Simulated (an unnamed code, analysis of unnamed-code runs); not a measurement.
## ZnF2(100): segregation of V_Zn

How does the energy of V_Zn change with depth under the (100) face of ZnF2? Model: a cell of 72 host atoms with 1 Zn taken out, a symmetric slab with vacuum.

Program: the unnamed code. Level of theory: plane-wave PAW DFT, PBEsol and LDA; a slab with vacuum, neutral defects. Results are calculated unless marked as measured.

Report form: the programs' logs are mostly left out.

In doubt: warnings of the run leave room for a lower electronic state (unnamed code), so energies may not be the lowest and differences between runs may mislead.

**1. Set-up**

The cell holds 71 atoms: 23 Zn and 48 F. Its edges and angles: a = 9.399 Å, b = 9.406 Å, c = 22.000 Å, α = 90.0°, β = 90.0°, γ = 90.0°. It derives from ZnF2 (space group P4_2/mnm), repeated 3×2×1. Vacuum lies along c. Nearest the centre at fractional (0.667, 0.487, 0.662): F34 at 1.94 Å, F57 at 1.94 Å, F33 at 2.00 Å, F71 at 2.09 Å, F47 at 2.10 Å, Zn16 at 3.13 Å, Zn63 at 3.13 Å, F46 at 3.56 Å.

Coordinates:

```xyz
71
Lattice="0.0000 9.3987 0.0000 -9.4059 0.0000 0.0000 0.0000 0.0000 22.0000" Properties=species:S:1:pos:R:3
Zn   -2.2288    1.5707    7.4486
Zn    0.0824    3.1365    9.8249
Zn   -2.2693    1.5704   12.1843
Zn    0.1228    3.1353   14.5619
F    -3.3336    3.1367    8.2897
F    -3.6559    1.5695   10.7064
F    -1.6655    3.1367    6.4594
F    -0.9127    1.5705    8.9556
F    -3.2614    3.1376   13.0566
F    -4.0150    1.5733   15.5479
F    -1.3035    3.1369   11.3038
F    -0.9828    1.5699   13.7189
Zn   -6.9319    1.5651    7.4479
Zn   -4.6204    3.1356    9.8248
Zn   -6.9715    1.5694   12.1847
Zn   -4.5803    3.1394   14.5619
F    -8.0397    3.1356    8.2865
F    -8.3573    1.5705   10.7052
F    -6.3668    3.1299    6.4601
F    -5.6138    1.5691    8.9528
F    -7.9647    3.1359   13.0560
F    -8.7210    1.5680   15.5488
F    -6.0055    3.1358   11.3041
F    -5.6872    1.5701   13.7215
Zn   -2.2266    4.7031    7.4473
Zn    0.0824    6.2693    9.8253
Zn   -2.2687    4.7031   12.1843
Zn    0.1233    6.2680   14.5619
F    -3.3346    6.2686    8.2874
F    -3.6550    4.7032   10.7054
F    -1.6618    6.2700    6.4609
F    -0.9117    4.7033    8.9551
F    -3.2618    6.2694   13.0572
F    -4.0209    4.7064   15.5514
F    -1.3020    6.2691   11.3060
F    -0.9824    4.7026   13.7208
Zn   -6.9312    4.6974    7.4470
Zn   -4.6206    6.2681    9.8238
Zn   -6.9721    4.7021   12.1843
F    -8.0386    6.2682    8.2879
F    -8.3579    4.7025   10.7053
F    -6.3686    6.2632    6.4597
F    -5.6138    4.7007    8.9527
F    -7.9648    6.2693   13.0556
F    -8.7202    4.7012   15.5505
F    -6.0080    6.2685   11.3013
F    -5.6867    4.7033   13.7200
Zn   -2.2273    7.8359    7.4480
Zn    0.0822    9.4026    9.8260
Zn   -2.2694    7.8356   12.1842
Zn    0.1227    9.4006   14.5601
F    -3.3345    9.4014    8.2899
F    -3.6544    7.8346   10.7048
F    -1.6673    9.4033    6.4599
F    -0.9120    7.8359    8.9556
F    -3.2622    9.4020   13.0560
F    -4.0199    7.8393   15.5507
F    -1.3030    9.4025   11.3050
F    -0.9826    7.8354   13.7195
Zn   -6.9327    7.8304    7.4478
Zn   -4.6204    9.4009    9.8247
Zn   -6.9715    7.8350   12.1833
Zn   -4.5801    9.4049   14.5614
F    -8.0388    9.4023    8.2898
F    -8.3576    7.8355   10.7047
F    -6.3724    9.3958    6.4588
F    -5.6135    7.8340    8.9523
F    -7.9645    9.4013   13.0548
F    -8.7209    7.8345   15.5501
F    -6.0056    9.4019   11.3032
F    -5.6861    7.8357   13.7193
```

The cell's shortest repeat is 9.4 Å.

**2. The clean slab**

The slab is cut stoichiometric, symmetric and without a dipole, at the in-plane lattice of the database's bulk structure, and all its atoms relax. Miller indices refer to pymatgen's conventional standard cell, whose axes can be ordered otherwise than in the space-group symbol.

The input, slab/input.yaml:

```yaml
crystal:
  lattice:
    - [0.0, 3.13289, 0.0]
    - [-4.702944, 0.0, 0.0]
    - [0.0, 0.0, 22.0]
  atoms:
    - { symbol: Zn, position: [0.5, 0.5, 0.3396724] }
    - { symbol: Zn, position: [1.0, 0.0, 0.4465575] }
    - { symbol: Zn, position: [0.5, 0.5, 0.5534425] }
    - { symbol: Zn, position: [1.0, 0.0, 0.6603276] }
    - { symbol: F, position: [1.0, 0.6968616, 0.3817555] }
    - { symbol: F, position: [0.5, 0.8031384, 0.4886406] }
    - { symbol: F, position: [1.0, 0.3031384, 0.2975892] }
    - { symbol: F, position: [0.5, 0.1968616, 0.4044743] }
    - { symbol: F, position: [1.0, 0.6968616, 0.5955257] }
    - { symbol: F, position: [0.5, 0.8031384, 0.7024108] }
    - { symbol: F, position: [1.0, 0.3031384, 0.5113594] }
    - { symbol: F, position: [0.5, 0.1968616, 0.6182445] }
basis:
  ecutwfc: 420
  xc_grid: 2
hamiltonian:
  xc: pbesol
  pseudopotentials: { kind: paw, paw: { folder: soft_1 }, xc_functional: pbe }
kpoints:
  mp_grid: { grid: [3, 2, 1] }
scf:
  occupations: { method: fermi_dirac, width: 0.01 }
  max_iter: 100
relax:
  f_tol: 0.01
  max_steps: 100
  random_displacement: { amplitude: 0.03, seed: 6936 }
output:
  forces: true
  eigenvalues: true
```

Started as:

```console
> dft run input.yaml --threads 32 --pin off --max-ram 84787MiB --backend cuda --events-out ev --progress --plain --runs-dir out --max-vram 78GiB
```

It took 3.6 s on 1 × NVIDIA GB200 with 32 threads of Arm Neoverse V2, shared host; peak memory 1.1 GiB; 12 s of CPU time.

Relaxation path:

| step | energy less that of the first step (eV) | largest force component (eV/Å) |
| --- | --- | --- |
| 1 | 0.0000 | 1.1763 |
| 2 | -0.2747 | 0.7736 |
| 3 | -0.4329 | 0.3125 |
| 4 | -0.4428 | 0.0443 |
| 5 | -0.4437 | 0.0115 |
| 6 | -0.4439 | 0.0048 |

The atoms that moved most (Å, from the sites as typed, ahead of the random displacement, the mean shift of all atoms taken out):

| atom | dx | dy | dz | length |
| --- | --- | --- | --- | --- |
| F7 | -0.256 | 0.000 | -0.100 | 0.275 |
| F10 | -0.256 | 0.000 | 0.100 | 0.275 |
| F12 | -0.057 | 0.000 | 0.108 | 0.122 |
| F5 | -0.057 | 0.000 | -0.107 | 0.122 |
| Zn1 | 0.117 | 0.000 | -0.033 | 0.121 |
| Zn4 | 0.117 | 0.000 | 0.033 | 0.121 |
| F11 | 0.106 | 0.000 | 0.040 | 0.114 |
| F6 | 0.106 | 0.000 | -0.040 | 0.113 |

With the common shift taken out, atoms move by up to 0.27 Å from the bulk-cut sites, and by up to 0.11 Å along the normal.

On a dense mesh the slab's energy differs by 3 meV an atom, so the sampling is kept; the layers are compared at one sampling, where most of this error should cancel, which was not tested.

**3. Does the supercell reconstruct?**

The clean supercell is relaxed from displaced atoms, since a reconstruction that only the larger cell allows would otherwise be counted to the defect.

The input, pristine.relax/input.yaml:

```yaml
crystal:
  lattice:
    - [0.0, 9.39867, 0.0]
    - [-9.405888, 0.0, 0.0]
    - [0.0, 0.0, 22.0]
  atoms:
    - { symbol: Zn, position: [0.16695089, 0.23677896, 0.33838273] }
    - { symbol: Zn, position: [0.33364957, -0.00876857, 0.44656375] }
    - { symbol: Zn, position: [0.16699489, 0.24122936, 0.55385946] }
    - { symbol: Zn, position: [0.33368813, -0.01321748, 0.66203838] }
[... 62 atom lines left out ...]
    - { symbol: F, position: [1.0002779, 0.67798713, 0.29325082] }
    - { symbol: F, position: [0.83364394, 0.59604597, 0.40652922] }
    - { symbol: F, position: [1.00033968, 0.84605311, 0.59388884] }
    - { symbol: F, position: [0.83369369, 0.92796553, 0.70716509] }
    - { symbol: F, position: [1.00032226, 0.63948722, 0.51339263] }
    - { symbol: F, position: [0.83367552, 0.60373411, 0.623353] }
basis:
  ecutwfc: 420
  xc_grid: 2
hamiltonian:
  xc: pbesol
  pseudopotentials: { kind: paw, paw: { folder: soft_1 }, xc_functional: pbe }
kpoints:
  mp_grid: { grid: [1, 1, 1] }
scf:
  occupations: { method: fermi_dirac, width: 0.01 }
  max_iter: 100
output:
  forces: true
relax:
  f_tol: 0.015
  max_steps: 80
  random_displacement: { amplitude: 0.05, seed: 6945 }
```

Elapsed: 3.5 s, on 1 × NVIDIA GB200 with 32 threads; peak memory 1.4 GiB.

Atoms end at most 0.02 Å from the small cell's positions, so the small cell's structure is at least a local minimum.

**4. The defect, layer by layer**

Each layer's defect is relaxed from random displacements, at more than one total moment, because the electrons or holes left behind may pair or not. Layer 1 is shown in full.

The input, layer1_M0.relax/input.yaml:

```yaml
crystal:
  lattice:
    - [0.0, 9.39867, 0.0]
    - [-9.405888, 0.0, 0.0]
    - [0.0, 0.0, 22.0]
  atoms:
    - { symbol: Zn, position: [0.16711638, 0.23695481, 0.33857498] }
    - { symbol: Zn, position: [0.3337151, -0.00876119, 0.44658831] }
    - { symbol: Zn, position: [0.16708472, 0.2412638, 0.55383153] }
    - { symbol: Zn, position: [0.33359128, -0.01305889, 0.6619067] }
    - { symbol: F, position: [0.33374214, 0.35441213, 0.37680437] }
    - { symbol: F, position: [0.16699353, 0.38868274, 0.4866556] }
    - { symbol: F, position: [0.33374025, 0.17707333, 0.29360999] }
    - { symbol: F, position: [0.16710185, 0.09703988, 0.40707271] }
[... 59 atom lines left out ...]
    - { symbol: F, position: [1.00027853, 0.84675961, 0.59340086] }
    - { symbol: F, position: [0.83357237, 0.92717972, 0.70682133] }
    - { symbol: F, position: [1.00034155, 0.638491, 0.51378289] }
    - { symbol: F, position: [0.83370462, 0.60452267, 0.62360333] }
basis:
  ecutwfc: 420
  xc_grid: 2
hamiltonian:
  xc: pbesol
  pseudopotentials: { kind: paw, paw: { folder: soft_1 }, xc_functional: pbe }
kpoints:
  mp_grid: { grid: [1, 1, 1] }
scf:
  occupations: { method: fermi_dirac, width: 0.01 }
  max_iter: 80
output:
  forces: true
relax:
  f_tol: 0.03
  max_steps: 90
  random_displacement: { amplitude: 0.05, seed: 6937 }
```

Run time: 11 s. Hardware: 1 × NVIDIA GB200 with 32 threads; peak memory 1.4 GiB; 29 s of CPU time.

The steps of the relaxation:

| step | energy less that of the first step (eV) | largest force component (eV/Å) |
| --- | --- | --- |
| 1 | 0.0000 | 1.5924 |
| 2 | -0.8124 | 1.4622 |
| 3 | -1.5246 | 0.5757 |
| 4 | -1.6478 | 0.1900 |
| 5 | -1.6606 | 0.0585 |
| 6 | -1.6622 | 0.0365 |
| 7 | -1.6631 | 0.0040 |

The atoms that moved most (Å, from the sites as typed, ahead of the random displacement, the mean shift of all atoms taken out):

| atom | dx | dy | dz | length |
| --- | --- | --- | --- | --- |
| F34 | 0.152 | -0.516 | 0.194 | 0.572 |
| F57 | 0.151 | 0.508 | 0.195 | 0.565 |
| F47 | -0.076 | -0.309 | 0.022 | 0.319 |
| F71 | -0.076 | 0.307 | 0.022 | 0.318 |
| F10 | 0.064 | -0.004 | -0.157 | 0.170 |
| F33 | 0.050 | -0.001 | -0.100 | 0.112 |
| F44 | 0.069 | 0.000 | 0.060 | 0.091 |
| F21 | -0.049 | -0.036 | -0.034 | 0.070 |

Neighbours of the ideal centre at the end:

| atom | distance (Å) |
| --- | --- |
| F33 | 2.115 |
| F71 | 2.364 |
| F47 | 2.364 |
| F34 | 2.493 |
| F57 | 2.494 |
| Zn63 | 3.143 |
| Zn16 | 3.143 |
| F46 | 3.504 |

All relaxations:

| layer | depth (Å) | moment (μB) | outcome | structures computed | largest displacement from the input (Å) | time |
| --- | --- | --- | --- | --- | --- | --- |
| 1 | 0.99 | 0 | converged | 7 | 0.57 | 11 s |
| 1 | 0.99 | 2 | converged | 6 | 0.58 | 19 s |
| 2 | 3.37 | 0 | converged | 7 | 0.33 | 11 s |
| 2 | 3.37 | 2 | converged | 6 | 0.31 | 25 s |

The relaxation ends 23 meV an atom lower than the displaced start, with a largest force component of 0.0040 eV/Å.

**5. Energies and states**

Single points on the relaxed structures give the energies, all at one sampling, and show where the defect's states lie.

The input, layer1_M2.point.pbesol/input.yaml:

```yaml
crystal:
  lattice:
    - [0.0, 9.39867, 0.0]
    - [-9.405888, 0.0, 0.0]
    - [0.0, 0.0, 22.0]
  atoms:
    - { symbol: Zn, position: [0.16737756, 0.23527632, 0.33833148] }
    - { symbol: Zn, position: [0.33574004, -0.00754599, 0.44695467] }
[... 30 atom lines left out ...]
    - { symbol: F, position: [0.66745179, 0.33981045, 0.58915048] }
    - { symbol: F, position: [0.44574806, 0.41470621, 0.71653276] }
[... 12 atom lines left out ...]
    - { symbol: F, position: [0.47100662, 0.61074196, 0.62444381] }
[... 9 atom lines left out ...]
    - { symbol: F, position: [0.8889756, 0.41523942, 0.71679945] }
[... 5 atom lines left out ...]
    - { symbol: Zn, position: [1.00187478, 0.49264329, 0.65908943] }
[... 7 atom lines left out ...]
    - { symbol: F, position: [0.86378217, 0.6109378, 0.62453642] }
basis:
  ecutwfc: 420
  xc_grid: 2
hamiltonian:
  xc: pbesol
  pseudopotentials: { kind: paw, paw: { folder: soft_1 }, xc_functional: pbe }
kpoints:
  mp_grid: { grid: [1, 1, 1] }
magnetization:
  spin_polarized: true
  initial_magnetization: 2
  spin_locking: { lock_magnetization: hard }
scf:
  occupations: { method: fermi_dirac, width: 0.01 }
  max_iter: 100
output:
  forces: true
  eigenvalues: true
  eigenstates: { localisation: true }
  populations: true
checkpoint:
  write: "../layer1_M2.point.pbesol.run"
  compress: false
  write_wavefunctions: false
  write_every: 100000
```

Elapsed: 11 s, on 1 × NVIDIA GB200 with 32 threads; peak memory 1.7 GiB.

From eigenstates.tsv, first k-point; energies on the run's zero. The participation number counts the atoms that a state is spread over, of 71; bands count from 0.

| spin | band | energy (eV) | occupation | participation | largest share on | share |
| --- | --- | --- | --- | --- | --- | --- |
| down | 300 | -3.748 | 1.00 | 15.0 | F33 | 0.20 |
| down | 301 | -3.707 | 1.00 | 21.8 | Zn28 | 0.11 |
| down | 302 | -3.681 | 0.99 | 13.1 | Zn13 | 0.11 |
| down | 303 | -3.666 | 0.97 | 9.0 | F7 | 0.13 |
| down | 304 | -3.636 | 0.66 | 17.1 | F33 | 0.11 |
| down | 305 | -3.624 | 0.37 | 11.0 | F57 | 0.18 |
| down | 306 | -3.345 | 0.00 | 7.4 | F34 | 0.19 |
| down | 307 | 0.144 | 0.00 | 61.8 | Zn13 | 0.02 |
| down | 308 | 1.093 | 0.00 | 41.5 | Zn28 | 0.06 |
| down | 309 | 1.987 | 0.00 | 21.8 | Zn1 | 0.08 |
| down | 310 | 2.202 | 0.00 | 37.0 | Zn28 | 0.08 |
| up | 301 | -3.814 | 1.00 | 25.9 | F33 | 0.07 |
| up | 302 | -3.772 | 1.00 | 16.3 | Zn26 | 0.13 |
| up | 303 | -3.750 | 1.00 | 14.9 | Zn28 | 0.15 |
| up | 304 | -3.714 | 1.00 | 20.4 | F33 | 0.08 |
| up | 305 | -3.690 | 1.00 | 11.9 | Zn13 | 0.12 |
| up | 306 | -3.678 | 1.00 | 9.6 | F7 | 0.13 |
| up | 307 | 0.136 | 0.00 | 62.2 | Zn2 | 0.02 |
| up | 308 | 1.082 | 0.00 | 42.0 | Zn28 | 0.06 |
| up | 309 | 1.985 | 0.00 | 21.9 | Zn1 | 0.08 |
| up | 310 | 2.193 | 0.00 | 36.5 | Zn28 | 0.08 |
| up | 311 | 2.585 | 0.00 | 39.5 | Zn49 | 0.06 |

The largest moments in the atoms' spheres: F34 0.29, F57 0.29, F10 0.19, Zn16 0.17, Zn63 0.17, F47 0.09 μB.

Against the clean slab and Zn (hcp):

| layer | depth (Å) | total moment (μB) | formation energy (eV) | against the deepest layer (eV) |
| --- | --- | --- | --- | --- |
| 1 | 0.99 | 0 | 7.39 | -0.11 |
| 1 | 0.99 | 2 | 7.27 | -0.23 |
| 2 | 3.37 | 0 | 7.55 | 0.05 |
| 2 | 3.37 | 2 | 7.50 | 0.00 |

**6. The same structures under LDA**

LDA on the same structures tests whether the order of the layers belongs to the functional.

layer1_M2.point.lda/input.yaml, as its differences from layer1_M2.point.pbesol/input.yaml of step 5:

```diff
@@ -23,3 +23,3 @@
 hamiltonian:
-  xc: pbesol
+  xc: lda
   pseudopotentials: { kind: paw, paw: { folder: soft_1 }, xc_functional: pbe }
@@ -33,3 +33,3 @@
   occupations: { method: fermi_dirac, width: 0.01 }
-  max_iter: 100
+  max_iter: 80
 output:
@@ -40,3 +40,3 @@
 checkpoint:
-  write: "../layer1_M2.point.pbesol.run"
+  write: "../layer1_M2.point.lda.run"
   compress: false
```

It took 13 s on 1 × NVIDIA GB200 with 32 threads; peak memory 1.7 GiB; 50 s of CPU time.

Against the clean slab and Zn (hcp):

| layer | depth (Å) | total moment (μB) | formation energy (eV) | against the deepest layer (eV) |
| --- | --- | --- | --- | --- |
| 1 | 0.99 | 0 | 7.64 | -0.28 |
| 1 | 0.99 | 2 | 7.56 | -0.35 |
| 2 | 3.37 | 0 | 7.96 | 0.04 |
| 2 | 3.37 | 2 | 7.92 | 0.00 |

The highest layer obtained now stands −0.35 eV from the deepest, against −0.23 eV before.

**7. Results**

```json
{"highest less deepest of the layers obtained (PBEsol)": "-0.23 eV", "layer of the lowest energy (PBEsol)": "1", "highest less deepest of the layers obtained (LDA)": "-0.35 eV", "layer of the lowest energy (LDA)": "1"}
```

In words: Under PBEsol V_Zn is 0.23 eV lower in layer 1 than in layer 2, 3.4 Å down, so it segregates to the surface. At 600 K the Boltzmann factor between the best layer and the deepest is about 78 a site, entropy of vibration left out. The functionals give the same layer as lowest. The clean slab's gap at this sampling is 3.65 eV. Limits: neutral states alone; one site a layer, which need not be the same crystallographic site in every layer, at most four layers; one defect on one side of the slab, 9.4 Å from its images and with no dipole correction; the deepest layer of so thin a slab is not yet bulk, and the thickness was not varied; the in-plane lattice is the database's, not relaxed here; no adsorbates, no temperature.

[Logs are printed without paths, hosts, clocks, repeated set-up lines and the standing remarks that a program may print on its own settings, such as how far it seeks lower states.]

[Hosts, paths, dates, database ids (printed as entryN), source tags and the programs' standing remarks are cut or masked in the printed files.]

[Maps of the electrostatic potential energy from the unnamed code leave out the sawtooth potential of an applied field or a dipole correction, so their vacuum need not be flat.]
